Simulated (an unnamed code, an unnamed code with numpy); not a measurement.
# GaP: the band gap under zero-point and thermal motion, part 4 of 5

Wanted: the zero-point renormalisation and temperature dependence of the gap of GaP.

unnamed code; DFT LDA, scalar-relativistic, plane waves, PAW.

So far, gap on the ground-state mesh (eV): step 2 (run at the given cell) 1.49; step 3 (curvature at the band edges) 1.49; step 6 (frozen phonon, amplitude 0.21931 amu½ Å) 1.29; step 9 (phonons, k-mesh 8×8×8, q mesh 2×2×2) 1.49.

## 12. Displaced supercell, sign -1

The mirror configuration, which cancels the odd orders.

Contents of input.yaml:

```yaml
crystal:
  lattice:
    - [0.0, 5.4505, 5.4505]
    - [5.4505, 0.0, 5.4505]
    - [5.4505, 5.4505, 0.0]
  atoms:
    - { symbol: Ga, position: [0.0045037447, -0.0057272245, -0.0002152097] }
    - { symbol: Ga, position: [0.4937963014, 0.004892122, -0.0015606498] }
    - { symbol: Ga, position: [-0.0012633879, 0.4947614034, -0.003277485] }
    - { symbol: Ga, position: [0.5066990289, 0.4916468355, 0.0053636534] }
    - { symbol: Ga, position: [-0.0047962451, 0.0037047978, 0.5025703767] }
    - { symbol: Ga, position: [0.5101427766, -0.0038862641, 0.4937913543] }
    - { symbol: Ga, position: [0.0001379785, 0.5014662002, 0.5104561455] }
    - { symbol: Ga, position: [0.4994883166, 0.5043256924, 0.4959123568] }
    - { symbol: P, position: [0.3779391964, 0.3733649262, 0.3716677563] }
    - { symbol: P, position: [0.8817305934, 0.3850716096, 0.3729015296] }
    - { symbol: P, position: [0.3702412659, 0.8871563064, 0.3696276817] }
    - { symbol: P, position: [0.8877494627, 0.8751637919, 0.3661858558] }
    - { symbol: P, position: [0.3599472601, 0.3903203119, 0.8721119836] }
    - { symbol: P, position: [0.8623696117, 0.3680350597, 0.8849798608] }
    - { symbol: P, position: [0.3844452542, 0.8699575697, 0.8752166863] }
    - { symbol: P, position: [0.8559741928, 0.870776527, 0.8804642816] }
kpoints:
  mp_grid: { grid: [3, 3, 3] }
hamiltonian:
  xc: lda
scf:
  occupations: { method: gaussian, width: 0.01 }
  n_extra_bands: 8
output:
  stress: true
  eigenvalues: true
  eigenstates:
    kpoints:
      - [0.0, 0.0, 0.0]
      - [0.0, 0.853216974, 0.853216974]
      - [0.853216974, 0.0, 0.853216974]
      - [0.853216974, 0.853216974, 0.0]
```

On the command line:

```sh
$ dft run input.yaml --threads 4 --pin off --max-ram 16384MiB --backend cpu --events-out ev --progress --plain --runs-dir out
```

Numbers of over 12 decimals in the logs are rounded to 6 here.

Log:

```text
[...]
Crystal: 16 atoms, lattice volume = 323.846 Å³
Basis set: ecut = 420 eV, 6303 PW (Γ)
Bands: 80, of which v1, the nominal top of the filled ones, is band 72 counted from 1 (71 counted from 0)
Symmetry: 1 space group operations
[...]
k-points: 14 of 27 (time reversal used)
[...]
k-point 0: bands = [... 68 lower, 5.8552, 6.7762, 6.8493, 6.9291, 8.1702, 8.2249, 8.2855, 8.3165, ... 4 higher]
  k-point 1: bands = [... 68 lower, 5.8585, 6.0102, 6.4672, 6.5560, 8.5422, 8.6223, 8.7560, 8.8273, ... 4 higher]
  k-point 2: bands = [... 68 lower, 5.9040, 5.9771, 6.4244, 6.4970, 8.4829, 8.6587, 8.6773, 8.7415, ... 4 higher]
  k-point 13: bands = [... 68 lower, 5.0867, 5.2729, 5.3716, 6.3880, 9.1709, 9.4855, 9.5600, 9.9233, ... 4 higher]
[key lines of the parts left out:]
SCF converged after 8 iterations
Free energy (F): -35469.551233 eV
Fermi energy:    7.549643 eV
P = ⅓ Tr σ = -2.5438 GPa (-25.438 kbar)
```

Wall time 17 s (4 threads of Arm Neoverse V2, shared host); peak memory 0.91 GiB.

Numbers from this step:

```
free energy     : -35469.5512 eV
pressure        : -2.544 GPa
energy per atom : -2216.8470 eV
```

From the run's Fermi level; bands 1 to 72 are filled. Levels at the listed points:

```
    k1      k2      k3  band 70 (eV)  band 71 (eV)  band 72 (eV)  band 73 (eV)  band 74 (eV)  band 75 (eV)
     0       0       0       -0.7734       -0.7003       -0.6206        0.6206        0.6753        0.7359
     0  0.8532  0.8532        -1.446        -0.972       -0.9143        0.6887         1.054          1.13
0.8532       0  0.8532        -1.429        -1.022       -0.8974        0.6974         1.069         1.111
0.8532  0.8532       0        -1.444       -0.9657       -0.9308        0.6946         1.076         1.109
```

The run ends at a pressure of -2.54 GPa.

## 13. The gap's renormalisation, supercell 2×2×2, supercell k mesh 3×3×3

Each thermal configuration displaces all atoms of the supercell along all modes at once, with r.m.s. amplitudes and random signs, and is paired with its mirror image. A pair's edges are averaged and taken against the cell at rest. The pairs give the spread. Only the first pair of displaced runs is shown.

This step: DFT LDA, scalar-relativistic, plane waves, PAW (unnamed code with numpy post-processing).

This step gave:

* gap at rest: 1.433 eV
* modes left out: 0
* atoms: 16
* zero point renormalisation: -42.9 meV
* Fröhlich term left out: -14.5 meV at 0 K: isotropic Froehlich term of the waves longer than the supercell, not in the shifts above

Fixed cell; edges from the mean electrostatic potential; means over the degenerate sets; no Froehlich term for waves longer than the supercell; rows above 0 K are left out, by a rule for cells under 30 atoms. Renormalisation, by row:

```
T (K)  pairs of lines  gap shift (meV)  standard error (meV)  valence edge (meV)  conduction edge (meV)  potential energy (meV/atom)  harmonic value (meV/atom)  pressure change (GPa)
    0               6            -42.9                   1.9                 7.3                  -35.7                        21.81                      21.87                   0.22
```

## 14. Phonons, k-mesh 9×9×9, q mesh 3×3×3

This step: DFT LDA, scalar-relativistic, plane waves, PAW (unnamed code).

System of this step: GaP. Symmetry: F-43m, No. 216, cubic system. The conventional cell has a = 5.451 Å, b = 5.451 Å, c = 5.451 Å, α = 90.00°, β = 90.00°, γ = 90.00°. Nearest to Ga lie 4 P at 2.36 Å. P has 4 Ga at 2.36 Å nearest. Farther neighbours are not listed.

Contents of input.yaml:

```yaml
crystal:
  lattice:
    - [0.0, 2.72525, 2.72525]
    - [2.72525, 0.0, 2.72525]
    - [2.72525, 2.72525, 0.0]
  atoms:
    - { symbol: Ga, position: [0.0, 0.0, 0.0] }
    - { symbol: P, position: [0.75, 0.75, 0.75] }
kpoints:
  mp_grid: { grid: [9, 9, 9] }
hamiltonian:
  xc: lda
scf:
  occupations: { method: fixed }
output:
  eigenvalues: true
phonons:
  method: dfpt
  qmesh: [3, 3, 3]
  temperatures: { t_max: 1000, t_step: 50 }
  qpath:
    path:
      - [[0.0, 0.0, 0.0], [-0.5, -0.5, 0.0], [-0.375, -0.375, 0.25]]
      - [[-0.375, 0.0, 0.375], [0.0, 0.0, 0.0], [0.0, 0.0, 0.5], [-0.5, -0.25, 0.25], [-0.5, -0.5, 0.0]]
    npoints: 10
```

Log:

```text
[...]
Crystal: 2 atoms, lattice volume = 40.481 Å³
Basis set: ecut = 420 eV, 749 PW (Γ), exchange–correlation on 54×54×54 points (8 copies of the dense FFT grid, shifted against one another)
Bands: 13, of which v1, the nominal top of the filled ones, is band 9 counted from 1 (8 counted from 0)
Symmetry: 24 space group operations
k-points: 35 of 729 (time reversal used)
[...]
optical modes at Γ + LO–TO along q̂ = [0.0000, 1.0000, 0.0000]:
      ω (cm⁻¹)  modes    IR ((D/Å)²/amu)
        350.45      2             9.5008
        381.76      1             4.7504
  optical modes at Γ + LO–TO along q̂ = [0.0000, 0.0000, 1.0000]:
      ω (cm⁻¹)  modes    IR ((D/Å)²/amu)
        350.45      2             9.5008
        381.76      1             4.7504
--- Phonons (arbitrary-q DFPT): 4 irreducible q on the 3×3×3 mesh ---
[...]
interpolated dispersion: 63 rows × 6 modes
[...]
[key lines of the parts left out:]
SCF converged after 8 iterations
Free energy (F): -4433.755668 eV
Fermi energy:    6.840167 eV
```

Wall time 44 s (4 threads); peak memory 0.91 GiB; 2.8 min of CPU time.

LO-TO term included. Phonon branches along the path, in cm⁻¹:

```
    point  branch 1  branch 2  branch 3  branch 4  branch 5  branch 6
        Γ         0         0         0       350       350       382
  halfway        90        90       161       345       345       372
        X       100       100       240       344       344       357
  halfway       102       111       234       335       344       365
        U       104       133       219       325       343       374
jump to K       104       133       219       325       343       374
  halfway        76       107       166       346       347       367
        Γ         0         0         0       350       350       382
  halfway        66        66       158       348       348       371
        L        82        82       224       346       346       356
  halfway       101       126       211       328       344       372
        W       118       132       214       320       346       374
  halfway       109       115       228       329       345       368
        X       100       100       240       344       344       357
```

The phonon branches as a text plot (rows in cm⁻¹):

```
    374 |********       **********************       *********
    358 |**      *******             ****     *******         ***
    342 |  **************************    ************************
    326 |               *******                      **********
    310 |
    294 |
    278 |
    262 |
    247 |            **                                         *
    231 |         ***  **                        **          ***
    215 |        *       ***                   **  **********
    199 |                   ***               *
    183 |       *              *             *
    167 |      *                *
    151 |                                   *
    135 |    **          ******  *         *           *****
    119 |               *      *  **                 **  *****
    103 |   *   *************** *         *         *****     ***
     87 |      *               * *             ******
     72 |  * **                 * ***    *  ***
     56 |   *                    ****      *
     40 | **                        **  * *
     24 | *                          *   *
      8 |*                            ***
         Γ           X  U|K            Γ         L        W     X
```

The highest branch reaches 382 cm⁻¹ on this path, at Γ. No branch goes imaginary on this path.

## 15. The crystal at rest, 54 atoms

System of this step: GaP. The cell holds 54 atoms: 27 Ga and 27 P. Cell: a = 11.562 Å, b = 11.562 Å, c = 11.562 Å, α = 60.0°, β = 60.0°, γ = 60.0°. It derives from GaP, repeated 3×3×3.

Contents of input.yaml:

```yaml
crystal:
  lattice:
    - [0.0, 8.17575, 8.17575]
    - [8.17575, 0.0, 8.17575]
    - [8.17575, 8.17575, 0.0]
  atoms:
    - { symbol: Ga, position: [0.0, 0.0, 0.0] }
    - { symbol: Ga, position: [0.3333333333, 0.0, 0.0] }
    - { symbol: Ga, position: [0.6666666667, 0.0, 0.0] }
    - { symbol: Ga, position: [0.0, 0.3333333333, 0.0] }
    - { symbol: Ga, position: [0.3333333333, 0.3333333333, 0.0] }
    - { symbol: Ga, position: [0.6666666667, 0.3333333333, 0.0] }
    - { symbol: Ga, position: [0.0, 0.6666666667, 0.0] }
    - { symbol: Ga, position: [0.3333333333, 0.6666666667, 0.0] }
    - { symbol: Ga, position: [0.6666666667, 0.6666666667, 0.0] }
    - { symbol: Ga, position: [0.0, 0.0, 0.3333333333] }
    - { symbol: Ga, position: [0.3333333333, 0.0, 0.3333333333] }
    - { symbol: Ga, position: [0.6666666667, 0.0, 0.3333333333] }
    - { symbol: Ga, position: [0.0, 0.3333333333, 0.3333333333] }
    - { symbol: Ga, position: [0.3333333333, 0.3333333333, 0.3333333333] }
    - { symbol: Ga, position: [0.6666666667, 0.3333333333, 0.3333333333] }
    - { symbol: Ga, position: [0.0, 0.6666666667, 0.3333333333] }
    - { symbol: Ga, position: [0.3333333333, 0.6666666667, 0.3333333333] }
    - { symbol: Ga, position: [0.6666666667, 0.6666666667, 0.3333333333] }
    - { symbol: Ga, position: [0.0, 0.0, 0.6666666667] }
    - { symbol: Ga, position: [0.3333333333, 0.0, 0.6666666667] }
    - { symbol: Ga, position: [0.6666666667, 0.0, 0.6666666667] }
    - { symbol: Ga, position: [0.0, 0.3333333333, 0.6666666667] }
    - { symbol: Ga, position: [0.3333333333, 0.3333333333, 0.6666666667] }
    - { symbol: Ga, position: [0.6666666667, 0.3333333333, 0.6666666667] }
    - { symbol: Ga, position: [0.0, 0.6666666667, 0.6666666667] }
    - { symbol: Ga, position: [0.3333333333, 0.6666666667, 0.6666666667] }
    - { symbol: Ga, position: [0.6666666667, 0.6666666667, 0.6666666667] }
    - { symbol: P, position: [0.25, 0.25, 0.25] }
    - { symbol: P, position: [0.5833333333, 0.25, 0.25] }
    - { symbol: P, position: [0.9166666667, 0.25, 0.25] }
    - { symbol: P, position: [0.25, 0.5833333333, 0.25] }
    - { symbol: P, position: [0.5833333333, 0.5833333333, 0.25] }
    - { symbol: P, position: [0.9166666667, 0.5833333333, 0.25] }
    - { symbol: P, position: [0.25, 0.9166666667, 0.25] }
    - { symbol: P, position: [0.5833333333, 0.9166666667, 0.25] }
    - { symbol: P, position: [0.9166666667, 0.9166666667, 0.25] }
    - { symbol: P, position: [0.25, 0.25, 0.5833333333] }
    - { symbol: P, position: [0.5833333333, 0.25, 0.5833333333] }
    - { symbol: P, position: [0.9166666667, 0.25, 0.5833333333] }
    - { symbol: P, position: [0.25, 0.5833333333, 0.5833333333] }
    - { symbol: P, position: [0.5833333333, 0.5833333333, 0.5833333333] }
    - { symbol: P, position: [0.9166666667, 0.5833333333, 0.5833333333] }
    - { symbol: P, position: [0.25, 0.9166666667, 0.5833333333] }
    - { symbol: P, position: [0.5833333333, 0.9166666667, 0.5833333333] }
    - { symbol: P, position: [0.9166666667, 0.9166666667, 0.5833333333] }
    - { symbol: P, position: [0.25, 0.25, 0.9166666667] }
    - { symbol: P, position: [0.5833333333, 0.25, 0.9166666667] }
    - { symbol: P, position: [0.9166666667, 0.25, 0.9166666667] }
    - { symbol: P, position: [0.25, 0.5833333333, 0.9166666667] }
    - { symbol: P, position: [0.5833333333, 0.5833333333, 0.9166666667] }
    - { symbol: P, position: [0.9166666667, 0.5833333333, 0.9166666667] }
    - { symbol: P, position: [0.25, 0.9166666667, 0.9166666667] }
    - { symbol: P, position: [0.5833333333, 0.9166666667, 0.9166666667] }
    - { symbol: P, position: [0.9166666667, 0.9166666667, 0.9166666667] }
kpoints:
  mp_grid: { grid: [2, 2, 2] }
hamiltonian:
  xc: lda
scf:
  occupations: { method: gaussian, width: 0.01 }
  n_extra_bands: 13
output:
  stress: true
  eigenvalues: true
  eigenstates:
    kpoints:
      - [0.0, 0.0, 0.0]
      - [0.0, 0.279825461, 0.279825461]
      - [0.279825461, 0.0, 0.279825461]
      - [0.279825461, 0.279825461, 0.0]
```

Log:

```text
[...]
Crystal: 54 atoms, lattice volume = 1092.981 Å³
Basis set: ecut = 420 eV, 21331 PW (Γ)
Bands: 256, of which v1, the nominal top of the filled ones, is band 243 counted from 1 (242 counted from 0)
Symmetry: 648 space group operations
[...]
k-points: 3 of 8
[...]
-0.000000      -2.730288      -0.000000
       -0.000000      -0.000000      -2.730288
  P = ⅓ Tr σ = -2.7303 GPa (-27.303 kbar)
--- Band table (eV) ---
  k-point 0: bands = [... 239 lower, 5.9296, 6.8480, 6.8480, 6.8480, 8.4529, 8.4529, 8.4529, 8.4529, ... 9 higher]
  k-point 1: bands = [... 239 lower, 6.4703, 6.4703, 6.4703, 6.4703, 8.3439, 8.7537, 8.7537, 8.7537, ... 9 higher]
  k-point 2: bands = [... 239 lower, 6.3288, 6.3288, 6.3288, 6.3288, 8.3393, 8.5213, 9.4423, 9.4423, ... 9 higher]
[key lines of the parts left out:]
SCF converged after 7 iterations
Free energy (F): -119710.940725 eV
Fermi energy:    7.593658 eV
```

Elapsed: 86 s, on 4 threads; peak memory 6.8 GiB; 5.7 min of CPU time.

The run ends at a pressure of -2.73 GPa.

## 16. The gap's renormalisation, supercell 3×3×3, supercell k mesh 2×2×2

This step: DFT LDA, scalar-relativistic, plane waves, PAW (unnamed code with numpy post-processing).

This step gave:

```
atoms                      : 54
zero point renormalisation : -43.8 meV
Fröhlich term left out     : -13.8 meV at 0 K: isotropic Froehlich term of the waves longer than the supercell, not in the shifts above
```

Fixed cell; edges from the mean electrostatic potential; means over the degenerate sets; no Froehlich term for waves longer than the supercell. Renormalisation, by row:

```
T (K)  pairs of lines  gap shift (meV)  standard error (meV)  valence edge (meV)  conduction edge (meV)  potential energy (meV/atom)  harmonic value (meV/atom)  pressure change (GPa)
    0               4            -43.8                     1                17.4                  -26.4                        22.36                      22.35                   0.27
  300               4            -84.5                   1.4                  28                  -56.5                        42.94                      43.16                   0.32
  600               4           -155.4                   2.1                49.3                 -106.1                        77.91                      78.75                   0.55
```

## 17. Another volume, V/V0 0.985

A slightly different volume, for the modes' and the gap's change with it.

This step: DFT LDA, scalar-relativistic, plane waves, PAW (unnamed code).

System of this step: GaP. It takes space group F-43m (No. 216, cubic). Conventional cell: a = 5.423 Å, b = 5.423 Å, c = 5.423 Å, α = 90.00°, β = 90.00°, γ = 90.00°. Nearest to Ga lie 4 P at 2.35 Å. P has 4 Ga at 2.35 Å nearest. Farther neighbours are not listed.

Contents of input.yaml:

```yaml
crystal:
  lattice:
    - [0.0, 2.7115550452, 2.7115550452]
    - [2.7115550452, 0.0, 2.7115550452]
    - [2.7115550452, 2.7115550452, 0.0]
  atoms:
    - { symbol: Ga, position: [0.0, 0.0, 0.0] }
    - { symbol: P, position: [0.75, 0.75, 0.75] }
kpoints:
  mp_grid: { grid: [9, 9, 9] }
hamiltonian:
  xc: lda
scf:
  occupations: { method: fixed }
output:
  forces: true
  stress: true
  eigenvalues: true
```

Log:

```text
[...]
Crystal: 2 atoms, lattice volume = 39.874 Å³
Basis set: ecut = 420 eV, 749 PW (Γ)
Bands: 13, of which v1, the nominal top of the filled ones, is band 9 counted from 1 (8 counted from 0)
Symmetry: 24 space group operations
[...]
k-points: 35 of 729 (time reversal used)
[...]
SCF iter   1: F=—  HF=-4433.770122 eV  |F-HF|=—  |Δ(HF+E_count)|=         —  Δρ=6.41e-3  dr2=1.66e-2  ethr=1.77e-3  ⟨swp⟩=5.0  Hψ=2404  notcnv=0  defer=63
[...]
SCF iter   6: F=-4433.763827 eV  HF=-4433.763827 eV  |F-HF|=5.89e-9  |Δ(HF+E_count)|=   1.50e-8  Δρ=4.00e-6  dr2=7.91e-9  ethr=5.50e-10  ⟨swp⟩=7.1  Hψ=3060  notcnv=0
SCF 1 converged in 6 iterations: F = -4433.763827 eV  dr2 = 7.91e-9
[...]
SCF converged after 6 iterations
Free energy (F): -4433.763827 eV
[...]
Internal energy: -4433.763827 eV  (E = F + TS)
E sigma→0 (E₀):  -4433.763827 eV
Fermi energy:    7.032289 eV
[...]
--- Stress (GPa, compression-positive) ---
       -1.532800       0.000000       0.000000
        0.000000      -1.532800       0.000000
       -0.000000       0.000000      -1.532800
  P = ⅓ Tr σ = -1.5328 GPa (-15.328 kbar)
--- Band table (eV; the first three rows and the last of 35) ---
  k-point 0: bands = [... 5 lower, -5.6014, 7.0323, 7.0323, 7.0323, 8.7664, 10.8154, 10.8154, 10.8155]
  k-point 1: bands = [... 5 lower, -5.4380, 5.6069, 6.8373, 6.8373, 9.3772, 11.1089, 11.1089, 11.2502]
  k-point 2: bands = [... 5 lower, -4.9676, 3.5570, 6.4434, 6.4434, 9.1715, 11.6094, 11.6094, 12.8386]
  k-point 34: bands = [... 5 lower, -2.5525, 0.4162, 3.1983, 3.8523, 11.3035, 11.6935, 12.5317, 14.2591]
```

The job ended after 0.61 s (4 threads; peak memory 0.3 GiB; 1.9 s of CPU time).

This step gave:

* free energy: -4433.7638 eV
* pressure: -1.533 GPa
* energy per atom: -2216.8819 eV
* volume per atom: 19.94 Å³/atom
* gap on the ground-state mesh: 1.419 eV
* direct gap on the ground-state mesh: 1.734 eV

The run ends at a pressure of -1.53 GPa.

## 18. Band edges at this volume, V/V0 0.985

input.yaml, the sections that differ from step 17:

```yaml
scf:
  occupations: { method: gaussian, width: 0.01 }
  n_extra_bands: 8
output:
  eigenvalues: true
  eigenstates: { kpoints: [[0.0, 0.0, 0.0], [0.0, 0.426608487, 0.426608487]] }
checkpoint:
  read: start.run
  write: ck
  compress: false
  write_wavefunctions: false
  write_every: 100000
# crystal, kpoints, hamiltonian: as in step 17
```

Log:

```text
[...]
Crystal: 2 atoms, lattice volume = 39.874 Å³
Basis set: ecut = 420 eV, 749 PW (Γ)
Bands: 17, of which v1, the nominal top of the filled ones, is band 9 counted from 1 (8 counted from 0)
Symmetry: 24 space group operations
[...]
k-points: 35 of 729 (time reversal used)
[...]
SCF iter   3: F=-4433.763827 eV  HF=-4433.763827 eV  |F-HF|=4.27e-11  |Δ(HF+E_count)|=  1.24e-10  Δρ=8.55e-7  dr2=1.46e-10  ethr=3.54e-12  ⟨swp⟩=1.0  Hψ=1627  notcnv=0
SCF 1 converged in 3 iterations: F = -4433.763827 eV  dr2 = 1.46e-10
[...]
SCF converged after 3 iterations
Free energy (F): -4433.763827 eV
[...]
Internal energy: -4433.763827 eV  (E = F + TS)
E sigma→0 (E₀):  -4433.763827 eV
Fermi energy:    7.741684 eV
[...]
--- Band table (eV; the first three rows and the last of 35) ---
  k-point 0: bands = [... 5 lower, -5.6014, 7.0323, 7.0323, 7.0323, 8.7664, 10.8154, 10.8154, 10.8154, ... 4 higher]
  k-point 1: bands = [... 5 lower, -5.4380, 5.6070, 6.8373, 6.8373, 9.3772, 11.1089, 11.1089, 11.2502, ... 4 higher]
  k-point 2: bands = [... 5 lower, -4.9676, 3.5570, 6.4435, 6.4435, 9.1715, 11.6094, 11.6094, 12.8387, ... 4 higher]
  k-point 34: bands = [... 5 lower, -2.5525, 0.4162, 3.1983, 3.8524, 11.3035, 11.6935, 12.5317, 14.2591, ... 4 higher]
```

It took 0.76 s on 4 threads; peak memory 0.3 GiB.

From the run's Fermi level; bands 1 to 9 are filled. Levels at the listed points:

```
k1      k2      k3  band 7 (eV)  band 8 (eV)  band 9 (eV)  band 10 (eV)  band 11 (eV)  band 12 (eV)
 0       0       0      -0.7094      -0.7094      -0.7094         1.025         3.074         3.074
 0  0.4266  0.4266       -7.161       -3.378       -3.378        0.7043         1.255         9.068
```

[end of part 4 of 5]

[Launcher and loader lines and one remark on files are left out of these logs.]

[Logs are printed without paths, hosts, clocks, repeated set-up lines and the standing remarks that a program may print on its own settings, such as how far it seeks lower states.]

[Hosts, paths, dates, database ids (printed as entryN), source tags and the programs' standing remarks are cut or masked in the printed files.]
